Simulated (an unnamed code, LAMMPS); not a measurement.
**How settings change the result for liquid Na(Cl,I) at 1300 K (64 atoms)**

One fixed geometry of liquid Na(Cl,I) at 1300 K (64 atoms) is solved on a ladder of settings. A setting counts as converged where the r.m.s. difference of forces stays under 1 % of the r.m.s. force.

Program: the unnamed code. Level of theory: Kohn-Sham DFT, PBE, PAW (set soft_2), plane waves. Results are calculated unless marked as measured.

## Step 1: Set-up

The cell holds 64 atoms: 32 Na, 17 Cl and 15 I. Cell: a = 13.814 Å, b = 13.814 Å, c = 13.814 Å, α = 90.0°, β = 90.0°, γ = 90.0°. 64 atoms (32 Na, 17 Cl, 15 I) placed at random at 2.04 g/cm³, melted at 1800 K for 10 ps at fixed volume with the Lennard-Jones and Coulomb ion parameters for SPC/E (Joung and Cheatham, J. Phys. Chem. B 112, 9020 (2008)), full charges. Snapshot at the end of a hold of 20 ps at 1300 K and fixed volume.

Limits known from the start: The network of bonds at the start is that of the classical potential that made the cell, and needn't be the one that DFT or experiment would give. The ion parameters were fitted for water, not for melts, so the starting structure of this cell may lie well off the real melt's. Sampling is at Γ alone, for a cell whose shortest periodic width is 14 Å. The levels lack spin–orbit coupling, which is large for the heavy elements here.

## Step 2: The classical run that made the cell

A classical potential makes the cell.

This step: classical MD, Lennard-Jones and Coulomb ion parameters for SPC/E (Joung and Cheatham, J. Phys. Chem. B 112, 9020 (2008)), full charges (LAMMPS 22 Jul 2025 - Update 4).

in.lmp

```
# melt-quench of Na32Cl17I15
units metal
atom_style charge
boundary p p p
region box block 0 13.8144 0 13.8144 0 13.8144
create_box 3 box
mass 1 22.9898   # Na
mass 2 35.4500   # Cl
mass 3 126.9045   # I
create_atoms 1 random 32 246024 NULL overlap 2.2 maxtry 2000
create_atoms 2 random 17 246031 NULL overlap 2.2 maxtry 2000
create_atoms 3 random 15 246038 NULL overlap 2.2 maxtry 2000
pair_style lj/cut/coul/long 9.0
pair_modify mix arithmetic tail yes
pair_coeff 1 1 0.015292 2.1595   # Na
pair_coeff 2 2 0.000554 4.8305   # Cl
pair_coeff 3 3 0.001855 5.2011   # I
set type 1 charge 1
set type 2 charge -1
set type 3 charge -1
kspace_style pppm 1.0e-4
neigh_modify delay 0 every 1 check yes
thermo_style custom step time temp pe press density
thermo_modify norm yes
timestep 0.002
thermo 100
min_style cg
minimize 1e-4 1e-4 200 2000
reset_timestep 0
velocity all create 1800 246025 mom yes dist gaussian
fix lim all nve/limit 0.05
fix lan all langevin 1800 1800 0.2 246026 zero yes
thermo 500
run 1000 post no
# [... 10 lines left out ...]
compute msd all msd com yes
thermo 2500
fix md all nvt temp 1300 1300 0.2
run 10000 post no
print "== T1300: mean square displacement over the hold $(c_msd[4]:%.2f) A^2"
unfix md
uncompute msd
write_dump all custom T1300.dump id type xs ys zs modify sort id
```

Started as:

```sh
$ lmp -in in.lmp -log none -nocite
```

Numbers of over 12 decimals in the logs are rounded to 6 here.

Log:

```text
LAMMPS (22 Jul 2025 - Update 4)
Created orthogonal box = (0 0 0) to (13.8144 13.8144 13.8144)
Created 32 atoms
Created 17 atoms
Created 15 atoms
PPPM initialization ...
  G vector (1/distance) = 0.30477015
  grid = 9 9 9
  estimated relative force accuracy = 7.9211824e-05
   Step          Time           Temp          PotEng         Press         Density
         0   0              0              3.6537897      787477.88      2.0419796
       100   0.2            0             -3.7046714     -5426.9886      2.0419796
       108   0.216          0             -3.7120224     -5206.5261      2.0419796
Minimization stats:
  Stopping criterion = energy tolerance
  Energy initial, next-to-last, final =
      3.65378972603027  -3.71175540348125  -3.71202235157368
  Force two-norm initial, final = 575.39789 0.29514166
  Iterations, force evaluations = 108 121
   Step          Time           Temp          PotEng         Press         Density
         0   0              1800          -3.7120224      732.30139      2.0419796
       500   1              1762.3507     -3.4957539      11630.352      2.0419796
      1000   2              1681.6718     -3.497164       4418.2563      2.0419796
   Step          Time           Temp          PotEng         Press         Density
      1000   2              1681.6718     -3.497164       4418.2563      2.0419796
      1666   3.332          1779.9228     -3.4791697      8801.2081      2.0419796
      2499   4.998          1721.1692     -3.4828215      3658.9526      2.0419796
      3332   6.664          1688.9371     -3.4921334      8381.728       2.0419796
      4165   8.33           1574.2061     -3.4589854      5922.692       2.0419796
      4998   9.996          1640.1603     -3.450835       12724.576      2.0419796
[... 2 lines left out ...]
   Step          Time           Temp          PotEng         Press         Density
[... 5 lines left out ...]
   Step          Time           Temp          PotEng         Press         Density
[... 2 lines left out ...]
     12500   25             1522.8391     -3.5458704      1529.7675      2.0419796
     15000   30             1242.2371     -3.5481565      6118.2218      2.0419796
     17500   35             1400.3553     -3.544411       5870.9595      2.0419796
     18500   37             1352.0633     -3.5259441      5022.604       2.0419796
== T1300: mean square displacement over the hold 69.23 A^2
```

## Step 3: Plane-wave single point

This run is the reference for what follows, at a cutoff of 420 eV.

input.yaml

```yaml
crystal:
  lattice:
    - [13.8144, 0.0, 0.0]
    - [0.0, 13.8144, 0.0]
    - [0.0, 0.0, 13.8144]
  atoms:
    - { symbol: Na, position: [0.30089, 0.46526, 0.08765] }
    - { symbol: Na, position: [0.01228, 0.25164, 0.94418] }
    - { symbol: Na, position: [0.08872, 0.6386, 0.04413] }
    - { symbol: Na, position: [0.10531, 0.53946, 0.53865] }
    - { symbol: Na, position: [0.79956, 0.44122, 0.4258] }
    - { symbol: Na, position: [0.85948, 0.77337, 0.63299] }
    - { symbol: Na, position: [0.64317, 0.22906, 0.73661] }
    - { symbol: Na, position: [0.16494, 0.77962, 0.73989] }
    - { symbol: Na, position: [0.35399, 0.59653, 0.38129] }
    - { symbol: Na, position: [0.38217, 0.04898, 0.55255] }
    - { symbol: Na, position: [0.32135, 0.11046, 0.13399] }
    - { symbol: Na, position: [0.53076, 0.8917, 0.24023] }
    - { symbol: Na, position: [0.85671, 0.09131, 0.30361] }
    - { symbol: Na, position: [0.64713, 0.15866, 0.45349] }
    - { symbol: Na, position: [0.80945, 0.71599, 0.86238] }
    - { symbol: Na, position: [0.08363, 0.27569, 0.48941] }
    - { symbol: Na, position: [0.50456, 0.59533, 0.60677] }
    - { symbol: Na, position: [0.85215, 0.47261, 0.72942] }
    - { symbol: Na, position: [0.86477, 0.03798, 0.60901] }
    - { symbol: Na, position: [0.34776, 0.35872, 0.44756] }
    - { symbol: Na, position: [0.18655, 0.07752, 0.78209] }
    - { symbol: Na, position: [0.97066, 0.69848, 0.33624] }
    - { symbol: Na, position: [0.44691, 0.94519, 0.88051] }
    - { symbol: Na, position: [0.31335, 0.38133, 0.72822] }
    - { symbol: Na, position: [0.78402, 0.75374, 0.14209] }
    - { symbol: Na, position: [0.85988, 0.37778, 0.14132] }
    - { symbol: Na, position: [0.62644, 0.8926, 0.67096] }
    - { symbol: Na, position: [0.71623, 0.96034, 0.92356] }
    - { symbol: Na, position: [0.58385, 0.35797, 0.1332] }
    - { symbol: Na, position: [0.11116, 0.90757, 0.45553] }
    - { symbol: Na, position: [0.44612, 0.707, 0.9843] }
    - { symbol: Na, position: [0.16226, 0.90629, 0.07355] }
    - { symbol: Cl, position: [0.16002, 0.08743, 0.9829] }
    - { symbol: Cl, position: [0.28572, 0.70807, 0.88846] }
    - { symbol: Cl, position: [0.93778, 0.78529, 0.03764] }
    - { symbol: Cl, position: [0.5967, 0.826, 0.87304] }
    - { symbol: Cl, position: [0.88805, 0.94368, 0.43693] }
    - { symbol: Cl, position: [0.09656, 0.93542, 0.6494] }
    - { symbol: Cl, position: [0.6897, 0.65242, 0.70384] }
    - { symbol: Cl, position: [0.85952, 0.20974, 0.47779] }
    - { symbol: Cl, position: [0.25971, 0.22038, 0.57972] }
    - { symbol: Cl, position: [0.40735, 0.93549, 0.71292] }
    - { symbol: Cl, position: [0.06577, 0.71923, 0.48797] }
    - { symbol: Cl, position: [0.30446, 0.52597, 0.58456] }
    - { symbol: Cl, position: [0.83736, 0.56973, 0.24593] }
    - { symbol: Cl, position: [0.43247, 0.96027, 0.06605] }
    - { symbol: Cl, position: [0.60297, 0.07951, 0.61947] }
    - { symbol: Cl, position: [0.81395, 0.88811, 0.76632] }
    - { symbol: Cl, position: [0.88402, 0.54966, 0.55017] }
    - { symbol: I, position: [0.52875, 0.69519, 0.41268] }
    - { symbol: I, position: [0.80752, 0.23596, 0.93449] }
    - { symbol: I, position: [0.42428, 0.4311, 0.2487] }
    - { symbol: I, position: [0.04743, 0.25562, 0.70856] }
    - { symbol: I, position: [0.72875, 0.96261, 0.15609] }
    - { symbol: I, position: [0.42857, 0.08319, 0.35262] }
    - { symbol: I, position: [0.59873, 0.56434, 0.05079] }
    - { symbol: I, position: [0.12629, 0.00076, 0.26389] }
    - { symbol: I, position: [0.54619, 0.36973, 0.56602] }
    - { symbol: I, position: [0.21886, 0.72037, 0.22944] }
    - { symbol: I, position: [0.02361, 0.60772, 0.78146] }
    - { symbol: I, position: [0.71489, 0.26412, 0.25833] }
    - { symbol: I, position: [0.05234, 0.41841, 0.07006] }
    - { symbol: I, position: [0.16104, 0.43504, 0.35627] }
    - { symbol: I, position: [0.40898, 0.33508, 0.9461] }
kpoints:
  mp_grid: { grid: [1, 1, 1] }
hamiltonian:
  xc: pbe
scf:
  occupations: { method: fixed }
output:
  forces: true
  stress: true
  populations: true
  dos:
    method: { smearing: { sigma: 0.15 } }
    de: 0.1
    projected: { site_lists: { Cl: [Cl], I: [I], Na: [Na] } }
  eigenvalues: true
  write_density: true
  write_potential: true
  volumetric_format: npy
  elf: true
```

Started as:

```sh
$ dft run input.yaml --threads 8 --pin off --max-ram 15872MiB --backend cpu --events-out ev --progress --plain --runs-dir out
```

Log:

```text
Engine: dft, aarch64-unknown-linux-gnu
Pseudopotentials: kind: paw
Pseudopotential: Na, paw, valence charge 9, recommended cutoff 420 eV (normal), Na.paw
Pseudopotential: Cl, paw, valence charge 7, recommended cutoff 420 eV (normal), Cl.paw
Pseudopotential: I, paw, valence charge 17, recommended cutoff 420 eV (normal), I.paw
[... 5 lines on functional and potentials left out ...]
Crystal: 64 atoms, lattice volume = 2636.308 Å³
Basis set: ecut = 420 eV, 51483 PW (Γ), exchange–correlation on 192×192×192 points (8 copies of the dense FFT grid, shifted against one another)
Bands: 398, of which v1, the nominal top of the filled ones, is band 331 counted from 1 (330 counted from 0)
Symmetry: 1 space group operations
Space group: P1 (ITA 1), of the structure as read, at distance tolerance 1.4e-4 Å
k-points: 1
[... 7 lines on functional and potentials left out ...]
Initial density: superposition of atomic densities (neutral atoms: chi_scale 0, normalization atom), corrected by the library's trained network
Initial wavefunctions: pseudopotential atomic-orbital guess
Functional: x = pbe(κ = 0.804, μ = 0.219515), c = pbe(β = 0.066725)
SCF iter   1: F=—  HF=-178695.999837 eV  |F-HF|=—  |Δ(HF+E_count)|=         —  Δρ=7.82e-4  dr2=6.95e-2  ethr=1.77e-3  ⟨swp⟩=6.0  Hψ=1210  notcnv=0  defer=65
preconditioner: auto → Resta (q_TF=auto, 2.167 Å⁻¹)  ε∞=2.5  [insulator: Δε(μ)=2.334 eV  Ē_g=9.387 eV  n_scr=460 (ndim 8)  ℏωp=11.4 eV  f_vac=0.316  ε∞_Penn≈2.5]
SCF iter   2: F=—  HF=-178695.952228 eV  |F-HF|=—  |Δ(HF+E_count)|=   4.76e-2  Δρ=4.19e-4  dr2=1.81e-2  ethr=1.05e-5  ⟨swp⟩=3.0  Hψ=706  notcnv=0  defer=65
SCF iter   3: F=—  HF=-178695.951246 eV  |F-HF|=—  |Δ(HF+E_count)|=   9.82e-4  Δρ=2.18e-4  dr2=2.69e-3  ethr=2.74e-6  ⟨swp⟩=3.0  Hψ=584  notcnv=0  defer=65
SCF iter   4: F=—  HF=-178695.951265 eV  |F-HF|=—  |Δ(HF+E_count)|=   1.87e-5  Δρ=6.56e-5  dr2=3.16e-4  ethr=4.06e-7  ⟨swp⟩=2.0  Hψ=651  notcnv=0  defer=65
SCF iter   5: F=—  HF=-178695.951452 eV  |F-HF|=—  |Δ(HF+E_count)|=   1.87e-4  Δρ=1.97e-5  dr2=2.10e-5  ethr=4.77e-8  ⟨swp⟩=2.0  Hψ=564  notcnv=0  defer=65
SCF iter   6: F=—  HF=-178695.953073 eV  |F-HF|=—  |Δ(HF+E_count)|=   1.62e-3  Δρ=7.51e-6  dr2=1.69e-6  ethr=3.17e-9  ⟨swp⟩=2.0  Hψ=724  notcnv=0  defer=65
SCF iter   7: F=—  HF=-178695.953075 eV  |F-HF|=—  |Δ(HF+E_count)|=   2.03e-6  Δρ=2.22e-6  dr2=1.76e-7  ethr=2.55e-10  ⟨swp⟩=2.0  Hψ=649  notcnv=0  defer=65
SCF iter   8: F=-178695.953075 eV  HF=-178695.953075 eV  |F-HF|=1.52e-8  |Δ(HF+E_count)|=   1.56e-7  Δρ=6.05e-7  dr2=1.40e-8  ethr=1.51e-11  ⟨swp⟩=24.0  Hψ=3887  notcnv=0
SCF 1 converged in 8 iterations: F = -178695.953075 eV  dr2 = 1.40e-8
  greatest PAW one-centre occupation: 0.999 electrons in one spin orbital (limit 2), on the Na atom at site 22 (counted from 0), in its partial waves of l = 0
WARN: The input density's exchange-correlation potential varies sharply where the density is thin. Do not read a vacuum level from v_tot or v_xc, or from such a field of the output density. On a cell that repeats whose density bears no net charge and no dipole along the vacuum's axis use v_es (v_loc + v_h of the components); [...]
SCF converged after 8 iterations
Free energy (F): -178695.953075 eV
Harris-Foulkes:  -178695.953075 eV  (|F-HF|=1.52e-8)
Internal energy: -178695.953075 eV  (E = F + TS)
E sigma→0 (E₀):  -178695.953075 eV
Fermi energy:    0.571037 eV
--- Per-component energies (eV) ---
  E_band       = -14960.043964
  E_kinetic    = 9424.984693
  E_local      = -94400.433308  (includes V_loc(G=0)·N_el)
  E_nonlocal   = 2811.167944
  E_hartree    = 40152.853694
  E_xc         = -4990.763209
  E_vxc        = -5606.480151  (∫ρ·V_xc dr)
  E_paw        = -91886.558948  (= ΣΔE_a)
  E_vpaw       = -7494.980791  (= ΣTr[D̂ρ^β])
  E_aug_tail   = 0.000404  (compensation charges beyond the density's cutoff)
  E_ewald      = -39807.204346
  E_smearing   = -0.000000  (= −TS)
  E_closure    = 0.000000  (closes the sum)
  Σ components = -178695.953075   (vs F -178695.953075, Δ=0.00e0)
--- Forces (eV/Å), atoms counted from 1 ---
  atom   1  Na    -0.29224103    -0.00827482    -0.15049498
  atom   2  Na     0.64109904    -0.30807513    -0.29547132
  atom   3  Na    -0.18909103     0.22847876    -0.09427252
  atom   4  Na    -0.18377108     0.20614468     0.20386526
  atom   5  Na    -0.11595902    -0.02178002    -0.30709522
  atom   6  Na     0.39175825    -0.84237123    -0.64509678
  atom   7  Na    -0.11427588     0.19662944    -0.03585115
  atom   8  Na     0.12917590    -0.17318493     0.01493249
  atom   9  Na    -0.65523994    -0.07471843    -0.16739740
  atom  10  Na    -0.06921881     0.18004876     0.42592898
  atom  11  Na    -0.15392694    -0.13953249     0.02892792
  atom  12  Na    -0.23241594     0.18429691     0.03046079
  atom  13  Na     0.25055921    -0.24295179     0.19922395
  atom  14  Na    -0.06277678     0.31265620    -0.19004350
[...]
atom  63  I     -0.41909429    -0.19618346     0.10652582
  atom  64  I     -0.10691537    -0.20756519    -0.31902820
  max |Σ_I F_I| component: 4.62e-5 eV/Å
--- Stress (GPa, compression-positive) ---
       -0.609270       0.052982      -0.207156
        0.052982      -0.761234       0.244700
       -0.207156       0.244700      -0.491990
  P = ⅓ Tr σ = -0.6208 GPa (-6.208 kbar)
--- Band table (eV) ---
  k-point 0: bands = ["-51.9069", "-51.2808", "-51.2053", "-51.1863", [... 382 levels ...], "7.0224", "7.0250", "7.0527", "7.0904", "7.1028", "7.1587", "7.1974", "7.2334", "7.2670", "7.3138", "7.3385", "7.3750"]
--- Löwdin populations: 64 sites ---
  site symbol       q [e]
     0     Na      8.3190
     1     Na      8.3178
     2     Na      8.3164
[...]
63      I     17.6612
  spilling = 0.002080 (of n_electrons = 662.000000)
```

Wall time 44 s (8 threads of Arm Neoverse N1, shared host); peak memory 3.1 GiB.

The column dr2 measures how far the density is from self-consistency, as an energy; F and HF (Harris–Foulkes) agree once it is small.

The program notes that the exchange-correlation potential is rough where the density is thin.

Numbers from this run:

```yaml
free_energy: -178695.9531 eV
free_energy_per_atom: -2792.1243 eV/atom
scf_cycles: 8
pressure: -0.6208 GPa
r_m_s_force_component: 0.2802 eV/Å
longest_force: 1.131 eV/Å
fermi_energy: 0.571 eV
spacing_of_highest_filled_and_lowest_empty_level: 2.348 eV
spilling_of_the_projection: 0.00208
```

The r.m.s. force component of 0.28 eV/Å and the pressure of -0.62 GPa set the scale for the differences below.

## Step 4: Functional revPBE

This functional strengthens the gradient correction of exchange, which tends to weaken binding against PBE.

This step: Kohn-Sham DFT, revPBE, PAW (set soft_2), plane waves (unnamed code).

input.yaml, the sections that differ from step 3:

```yaml
hamiltonian:
  xc: revpbe
output:
  forces: true
  stress: true
  populations: true
  dos:
    method: { smearing: { sigma: 0.1 } }
    de: 0.1
    projected: { site_lists: { Cl: [Cl], I: [I], Na: [Na] } }
  eigenvalues: true
# crystal, kpoints, scf: as in step 3
```

Log:

```text
[...]
Crystal: 64 atoms, lattice volume = 2636.308 Å³
Basis set: ecut = 420 eV, 51483 PW (Γ), exchange–correlation on 192×192×192 points (8 copies of the dense FFT grid, shifted against one another)
Bands: 398, of which v1, the nominal top of the filled ones, is band 331 counted from 1 (330 counted from 0)
Symmetry: 1 space group operations
[...]
k-points: 1
[...]
SCF iter   1: F=—  HF=-178904.963868 eV  |F-HF|=—  |Δ(HF+E_count)|=         —  Δρ=2.10e-3  dr2=2.09e-1  ethr=1.77e-3  ⟨swp⟩=6.0  Hψ=1211  notcnv=0  defer=64
[...]
SCF iter   7: F=—  HF=-178904.885401 eV  |F-HF|=—  |Δ(HF+E_count)|=   8.05e-6  Δρ=3.42e-6  dr2=3.40e-7  ethr=3.72e-10  ⟨swp⟩=2.0  Hψ=669  notcnv=0  defer=65
SCF iter   8: F=-178904.885401 eV  HF=-178904.885401 eV  |F-HF|=5.50e-8  |Δ(HF+E_count)|=   5.07e-7  Δρ=8.72e-7  dr2=3.09e-8  ethr=1.51e-11  ⟨swp⟩=19.0  Hψ=2667  notcnv=0
SCF 1 converged in 8 iterations: F = -178904.885401 eV  dr2 = 3.09e-8
[...]
SCF converged after 8 iterations
Free energy (F): -178904.885401 eV
[...]
Internal energy: -178904.885401 eV  (E = F + TS)
E sigma→0 (E₀):  -178904.885401 eV
Fermi energy:    0.687440 eV
[...]
Σ components = -178904.885401   (vs F -178904.885401, Δ=0.00e0)
--- Forces (eV/Å), atoms counted from 1 ---
  atom   1  Na    -0.33073911     0.02147081    -0.16972547
  atom   2  Na     0.67343669    -0.32893645    -0.30204930
  atom   3  Na    -0.17567981     0.22968052    -0.10721143
  atom   4  Na    -0.19688734     0.17932699     0.23864084
[...]
atom  64  I     -0.08901809    -0.26510137    -0.37050302
  max |Σ_I F_I| component: 5.68e-5 eV/Å
--- Stress (GPa, compression-positive) ---
        0.041575       0.050788      -0.185543
        0.050788      -0.122761       0.228263
       -0.185543       0.228263       0.226737
  P = ⅓ Tr σ = 0.0485 GPa (0.485 kbar)
--- Band table (eV) ---
[...]
--- Löwdin populations: 64 sites ---
  site symbol       q [e]
     0     Na      8.3057
     1     Na      8.3062
     2     Na      8.3024
[...]
63      I     17.6786
  spilling = 0.001926 (of n_electrons = 662.000000)
```

Wall time 41 s (8 threads); peak memory 3.1 GiB; 4.5 min of CPU time.

Forces differ from the reference by 32 meV/Å r.m.s., 11 % of their size; the pressure by +0.67 GPa and the gap by +0.22 eV.

(Continued in part 2 of 4.)

[Logs are printed without paths, hosts, clocks, repeated set-up lines and the standing remarks that a program may print on its own settings, such as how far it seeks lower states.]

[Hosts, paths, dates, database ids (printed as entryN), source tags and the programs' standing remarks are cut or masked in the printed files.]
